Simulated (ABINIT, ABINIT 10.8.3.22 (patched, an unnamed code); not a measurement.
# BaS (Fm-3m): G0W0 on several meshes in ABINIT

Aim: the GW shift of BaS (Fm-3m) against the k mesh.

Program: ABINIT 10.8.3.22 (patched build). Level of theory: LDA and many-body steps on it, plane waves. Results are calculated unless marked as measured.

### 1. Starting point

Symmetry: Fm-3m, No. 225, cubic system. The conventional cell has a = 6.388 Å, b = 6.388 Å, c = 6.388 Å, α = 90.00°, β = 90.00°, γ = 90.00°. Nearest to Ba lie 6 S at 3.19 Å. Nearest to S lie 6 Ba at 3.19 Å. Farther neighbours and most contacts between anions are not listed.

The cell and positions come from the Crystallography Open Database and are kept as given unless a step says otherwise. Spin-orbit coupling is left out unless a step names it.

### 2. Empty states on the mesh, 4×4×4 mesh, 123 bands

This step: ABINIT 10.8.3.22 (patched build); DFT, LDA, plane waves, norm-conserving pseudopotentials.

The sums over transitions need many empty states on a uniform mesh; this step solves for them.

The input, run.abi:

```
acell 3*1.0 Angstrom
rprim 
  0.000000000000 3.193750000000 3.193750000000
  3.193750000000 0.000000000000 3.193750000000
  3.193750000000 3.193750000000 0.000000000000
ntypat 2
znucl 56 16
natom 2
typat 1 2
xred 
  0.000000000000 0.000000000000 0.000000000000
  0.500000000000 0.500000000000 0.500000000000
pp_dirpath "pseudos"
pseudos "Ba.upf, S.upf"
ecut 21
ngkpt 4 4 4
nshiftk 1
shiftk 0 0 0
kptopt 1
chksymbreak 0
iscf -2
irdden 1
istwfk *1
nband 123
nbdbuf 10
tolwfr 1e-09
nstep 60
prtvol 0
indata_prefix "in"
outdata_prefix "out"
tmpdata_prefix "tmp"
```

Command:

```
$ abinit run.abi > log
```

Numbers of over 12 decimals in the logs are rounded to 6 here.

Log:

```text
.Version 10.8.3.22 of ABINIT. v10.8.2 released Aug 2026.

 Symmetries : space group Fm -3 m (#225); Bravais cF (face-center cubic)
[... echo of the input left out ...]
== DATASET  1 ==================================================================
-   mpi_nproc: 1, omp_nthreads: -1 (-1 if OMP is not activated)

--- !DatasetInfo
iteration_state: {dtset: 1, }
dimensions: {natom: 2, nkpt: 8, mband: 123, nsppol: 1, nspinor: 1, nspden: 1, mpw: 2085, }
cutoff_energies: {ecut:  21.0, pawecutdg:  -1.0, }
[...]
2.53171    2.53171    2.55404    2.55404    2.59223    2.59223    2.59223    2.62944
   2.71126    2.73811    2.78318    2.78318    2.83139    2.83139    2.83139    2.85553
   2.85553    2.85553    3.06004
 prteigrs : prtvol=0 or 1, do not print more k-points.

== END DATASET(S) ==============================================================
================================================================================

 -outvars: echo values of variables after computation  --------
            nband         123
             nkpt           8
          spgroup         225
 [... the other variables as echoed above ...]

 Calculation completed.
```

The job ended after 42 s (1 MPI rank of Arm Neoverse V2, shared host; peak memory 0.09 GiB).

This step gave:

```yaml
gap: 1.948 eV
k_of_the_valence_top: 0, 0, 0
k_of_the_conduction_bottom: 0.5, 0.5, 0
least_direct_gap: 2.079 eV
k_points_computed: 8
lowest_point_of_the_top_converged_band_above_the_valence_top: 70.2808 eV
```

On this mesh the gap is 1.948 eV.

The density comes from a self-consistent run that is not shown.

### 3. Screening, 4×4×4 mesh, 51 bands, screening to 114.3 eV

The RPA dielectric matrix is built and inverted for each q.

This step: RPA screening on LDA, plane waves, norm-conserving pseudopotentials.

Changes to run.abi since step 2:

```diff
@@ -20,10 +20,11 @@
 chksymbreak 0
-iscf -2
-irdden 1
 istwfk *1
-nband 123
-nbdbuf 10
-tolwfr 1e-09
-nstep 60
-prtvol 0
+occopt 1
+irdwfk 1
+optdriver 3
+nband 51
+ecuteps 4.2
+inclvkb 2
+awtr 1
+symchi 1
 indata_prefix "in"
```

Command:

```
$ abinit run.abi > log
```

Log:

```text
.Version 10.8.3.22 of ABINIT. v10.8.2 released Aug 2026.

 Symmetries : space group Fm -3 m (#225); Bravais cF (face-center cubic)
[... echo of the input left out ...]
== DATASET  1 ==================================================================
-   mpi_nproc: 1, omp_nthreads: -1 (-1 if OMP is not activated)

--- !DatasetInfo
iteration_state: {dtset: 1, }
dimensions: {natom: 2, nkpt: 8, mband: 51, nsppol: 1, nspinor: 1, nspden: 1, mpw: 2085, }
cutoff_energies: {ecut:  21.0, pawecutdg:  -1.0, }
electrons: {nelect:   1.60000000E+01, charge:   0.00000000E+00, occopt:   1.00000000E+00, tsmear:   1.00000000E-02, }

 SCREENING: Calculation of the susceptibility and dielectric matrices

 Based on a program developped by R.W. Godby, V. Olevano, G. Onida, and L. Reining.
 Incorporated in ABINIT by V. Olevano, G.-M. Rignanese, and M. Torrent.
.Using double precision arithmetic ; gwpc =  8

[... cell and pseudopotentials left out ...]
--------------------------------------------------------------------------------

 ==== K-mesh for the wavefunctions ====
 Number of points in the irreducible wedge :     8
[... list of points left out ...]
 Together with 48 symmetry operations and time-reversal symmetry
 yields    64 points in the full Brillouin Zone.

 ==== Q-mesh for the screening function ====
 Number of points in the irreducible wedge :     8
[... list of points left out ...]
 Together with 48 symmetry operations and time-reversal symmetry
 yields    64 points in the full Brillouin Zone.

 setmesh: FFT mesh size selected  =    25x   25x   25
          total number of points  =        15625

 vcoul_init : cutoff-mode = AUXILIARY_FUNCTION
 q-points for optical limit:   1
     1)      0.000010    0.000020    0.000030

- screening: taking advantage of time-reversal symmetry
- Maximum band index for partially occupied states nbvw = 8
- Remaining bands to be divided among processors   nbcw = 43
- Number of bands treated by each node ~43

 Number of electrons calculated from density =   16.0000; Expected =   16.0000
 average of density, n =  0.036391
 r_s =    1.8720
 omega_plasma =   18.4014 [eV]

 calculating chi0 at frequencies [eV] :
  1    0.000000E+00    0.000000E+00
  2    0.000000E+00    1.840140E+01

--------------------------------------------------------------------------------
  q-point number  1        q = ( 0.000000, 0.000000, 0.000000) [r.l.u.]
--------------------------------------------------------------------------------
[... chi0 elements left out ...]
 For q-point:  0.000010 0.000020 0.000030
  dielectric constant =   5.1074
  dielectric constant without local fields =   5.9993

  Average fulfillment of the sum rule on Im[epsilon] for q-point    1 :     67.69  [%]
[... wings left out ...]
  q-point number  2        q = ( 0.250000, 0.000000, 0.000000) [r.l.u.]
--------------------------------------------------------------------------------
[... chi0 elements left out ...]
  Average fulfillment of the sum rule on Im[epsilon] for q-point    2 :     86.51  [%]

 [... 6 further q-points ...]
```

Wall time 15 s (1 MPI rank); peak memory 0.18 GiB.

This step gave:

```
ε∞ with local fields, on this mesh, along the program's q direction : 5.107
the same without local fields                                       : 5.999
plasma frequency                                                    : 18.40 eV
plane waves in the screening matrix                                 : 169
```

Local fields lower ε∞ by 15 %.

### 4. 4×4×4

The self-energy is evaluated for the states that the input lists, and the levels follow from it, in one-shot runs by the linearised quasiparticle equation.

This step: G0W0 on LDA, plane waves, norm-conserving pseudopotentials.

Changes to run.abi since step 3:

```diff
@@ -23,8 +23,17 @@
 irdwfk 1
-optdriver 3
+optdriver 4
 nband 51
+gwcalctyp 0
+ecutsigx 21
+symsigma 1
+nkptgw 2
+kptgw 
+  0.0000000000 0.0000000000 0.0000000000
+  0.5000000000 0.5000000000 0.0000000000
+bdgw 
+  6 12
+  7 10
 ecuteps 4.2
-inclvkb 2
-awtr 1
-symchi 1
+irdscr 1
+ppmodel 1
 indata_prefix "in"
```

Command:

```
$ abinit run.abi > log
```

Log:

```text
.Version 10.8.3.22 of ABINIT. v10.8.2 released Aug 2026.

 Symmetries : space group Fm -3 m (#225); Bravais cF (face-center cubic)
[... echo of the input left out ...]
== DATASET  1 ==================================================================
-   mpi_nproc: 1, omp_nthreads: -1 (-1 if OMP is not activated)

--- !DatasetInfo
iteration_state: {dtset: 1, }
dimensions: {natom: 2, nkpt: 8, mband: 51, nsppol: 1, nspinor: 1, nspden: 1, mpw: 2085, }
cutoff_energies: {ecut:  21.0, pawecutdg:  -1.0, }
electrons: {nelect:   1.60000000E+01, charge:   0.00000000E+00, occopt:   1.00000000E+00, tsmear:   1.00000000E-02, }

 SIGMA: Calculation of the GW corrections

 Based on a program developped by R.W. Godby, V. Olevano, G. Onida, and L. Reining.
 Incorporated in ABINIT by V. Olevano, G.-M. Rignanese, and M. Torrent.
.Using double precision arithmetic ; gwpc =  8

[... cell and pseudopotentials left out ...]
--------------------------------------------------------------------------------

 ==== K-mesh for the wavefunctions ====
 Number of points in the irreducible wedge :     8
[... list of points left out ...]
 Together with 48 symmetry operations and time-reversal symmetry
 yields    64 points in the full Brillouin Zone.

 ==== Q-mesh for screening function ====
 Number of points in the irreducible wedge :     8
[... list of points left out ...]
 Together with 48 symmetry operations and time-reversal symmetry
 yields    64 points in the full Brillouin Zone.

 vcoul_init : cutoff-mode = AUXILIARY_FUNCTION
 q-points for optical limit:   1
     1)      0.000010    0.000020    0.000030
 setmesh: FFT mesh size selected  =    36x   36x   36
          total number of points  =        46656

 Number of electrons calculated from density =   16.0000; Expected =   16.0000
 average of density, n =  0.036391
 r_s =    1.8720
 omega_plasma =   18.4014 [eV]

 === KS Band Gaps ===
  >>>> For spin  1
   Minimum direct gap =   2.0788 [eV], located at k-point      :   0.5000  0.5000  0.0000
   Fundamental gap    =   1.9480 [eV], Top of valence bands at :   0.0000  0.0000  0.0000
                                       Bottom of conduction at :   0.5000  0.5000  0.0000
 SIGMA fundamental parameters:
 PLASMON POLE MODEL  1
 number of plane-waves for SigmaX                 2085
 number of plane-waves for SigmaC and W            169
 number of plane-waves for wavefunctions          2085
 number of bands                                    51
 number of independent spin polarizations            1
 number of spinorial components                      1
 number of k-points in IBZ                           8
 number of q-points in IBZ                           8
 number of symmetry operations                      48
 number of k-points in BZ                           64
 number of q-points in BZ                           64
 number of frequencies for dSigma/dE                 9
 frequency step for dSigma/dE [eV]                0.25
 number of omega for Sigma on real axis              0
 max omega for Sigma on real axis  [eV]           0.00
 zcut for avoiding poles [eV]                     0.10

 EPSILON^-1 parameters (SCR file):
 dimension of the eps^-1 matrix on file            169
 dimension of the eps^-1 matrix used               169
 number of plane-waves for wavefunctions          2085
 number of bands                                    51
 number of q-points in IBZ                           8
 number of frequencies                               2
 number of real frequencies                          1
 number of imag frequencies                          1

 matrix elements of self-energy operator (all in [eV])

 Perturbative Calculation

--- !SelfEnergy_ee
iteration_state: {dtset: 1, }
kpoint     : [   0.000,    0.000,    0.000, ]
spin       : 1
KS_gap     :    3.322
QP_gap     :    4.733
Delta_QP_KS:    1.410
data: !SigmaeeData |
     Band     E0 <VxcDFT>   SigX SigC(E0)      Z dSigC/dE  Sig(E)    E-E0       E
        6   3.496 -12.514 -15.654   2.307   0.770  -0.299 -13.155  -0.641   2.856
        7   3.496 -12.514 -15.654   2.307   0.770  -0.299 -13.155  -0.641   2.856
        8   3.496 -12.514 -15.654   2.307   0.770  -0.299 -13.155  -0.641   2.856
        9   6.819  -8.443  -4.101  -3.404   0.820  -0.219  -7.673   0.770   7.588
       10   7.243  -9.197  -4.489  -3.463   0.821  -0.218  -8.175   1.022   8.265
       11   7.243  -9.197  -4.489  -3.463   0.821  -0.218  -8.175   1.022   8.265
       12   7.243  -9.197  -4.489  -3.463   0.821  -0.218  -8.175   1.022   8.265

--- !SelfEnergy_ee
iteration_state: {dtset: 1, }
kpoint     : [   0.500,    0.500,    0.000, ]
spin       : 1
KS_gap     :    2.079
QP_gap     :    3.539
Delta_QP_KS:    1.460
data: !SigmaeeData |
     Band     E0 <VxcDFT>   SigX SigC(E0)      Z dSigC/dE  Sig(E)    E-E0       E
        7   3.366 -12.450 -15.646   2.346   0.771  -0.296 -13.106  -0.656   2.710
        8   3.366 -12.450 -15.646   2.346   0.771  -0.296 -13.106  -0.656   2.710
        9   5.444  -8.311  -4.177  -3.157   0.824  -0.214  -7.506   0.804   6.249
       10   9.358 -10.044  -4.958  -3.707   0.814  -0.229  -8.922   1.122  10.480

== END DATASET(S) ==============================================================
================================================================================

 -outvars: echo values of variables after computation  --------
           etotal      0.0000000000E+00
            nband          51
             nkpt           8
          spgroup         225
 [... the other variables as echoed above ...]

 Calculation completed.
```

It took 8.3 s on 1 MPI rank; peak memory 0.19 GiB.

Numbers from this step:

| Property | Result |
| --- | --- |
| G0W0 gap on the points computed | 3.393 eV |
| starting gap on the mesh | 1.948 eV |
| k of the valence top | 0, 0, 0 |
| k of the conduction bottom | 0.5, 0.5, 0 |
| Z at the valence top | 0.77 |
| Z at the conduction bottom | 0.824 |
| least direct G0W0 gap on the computed points | 3.539 eV |

The gap on the mesh goes from 1.95 eV to 3.39 eV, a correction of +1.44 eV.

### 5. Empty states on the mesh, 2×2×2 mesh, 55 bands

This step: DFT, LDA, plane waves, norm-conserving pseudopotentials.

Changes to run.abi since step 4:

```diff
@@ -15,3 +15,3 @@
 ecut 21
-ngkpt 4 4 4
+ngkpt 2 2 2
 nshiftk 1
@@ -20,20 +20,10 @@
 chksymbreak 0
+iscf -2
+irdden 1
 istwfk *1
-occopt 1
-irdwfk 1
-optdriver 4
-nband 51
-gwcalctyp 0
-ecutsigx 21
-symsigma 1
-nkptgw 2
-kptgw 
-  0.0000000000 0.0000000000 0.0000000000
-  0.5000000000 0.5000000000 0.0000000000
-bdgw 
-  6 12
-  7 10
-ecuteps 4.2
-irdscr 1
-ppmodel 1
+nband 55
+nbdbuf 4
+tolwfr 1e-09
+nstep 60
+prtvol 0
 indata_prefix "in"
```

Command:

```
$ abinit run.abi > log
```

Log:

```text
.Version 10.8.3.22 of ABINIT. v10.8.2 released Aug 2026.

 Symmetries : space group Fm -3 m (#225); Bravais cF (face-center cubic)
[... echo of the input left out ...]
== DATASET  1 ==================================================================
-   mpi_nproc: 1, omp_nthreads: -1 (-1 if OMP is not activated)

--- !DatasetInfo
iteration_state: {dtset: 1, }
dimensions: {natom: 2, nkpt: 3, mband: 55, nsppol: 1, nspinor: 1, nspden: 1, mpw: 2085, }
cutoff_energies: {ecut:  21.0, pawecutdg:  -1.0, }
[...]
1.04231    1.04231    1.04231    1.14701    1.17717    1.17717    1.17717    1.25559
   1.27555    1.27555    1.27555    1.35946    1.35946    1.35946    1.36012    1.36012
   1.36012    1.45954    1.45954    1.45954    1.47399    1.48655    1.48655
 prteigrs : prtvol=0 or 1, do not print more k-points.

== END DATASET(S) ==============================================================
================================================================================

 -outvars: echo values of variables after computation  --------
            nband          55
             nkpt           3
          spgroup         225
 [... the other variables as echoed above ...]

 Calculation completed.
```

The job ended after 6.5 s (1 MPI rank; peak memory 0.06 GiB).

This step gave:

```yaml
gap: 1.948 eV
k_of_the_valence_top: 0, 0, 0
k_of_the_conduction_bottom: 0.5, 0.5, 0
least_direct_gap: 2.079 eV
k_points_computed: 3
lowest_point_of_the_top_converged_band_above_the_valence_top: 36.22 eV
```

On this mesh the gap is 1.948 eV.

(Part 1 of 2 ends here.)

[Paths, hosts, dates, memory and timing lines, banners, echoed tables and standing remarks are left out of the program output.]

[Logs are printed without paths, hosts, clocks, repeated set-up lines and the standing remarks that a program may print on its own settings, such as how far it seeks lower states.]

[Runs of the session that timed out or met a known fault of the program may be left out.]

[Hosts, paths, dates, database ids (printed as entryN), source tags and the programs' standing remarks are cut or masked in the printed files.]

[G0W0 gaps are taken among the corrected bands and points alone; a level outside them can change the order at an edge.]

[Where the unnamed code stands beside ABINIT at settings called matched, ABINIT's density can come from a denser mesh and the files from another edition; pairs whose starting gaps differed by over 0.03 eV were left out, so agreement reads better than it is.]
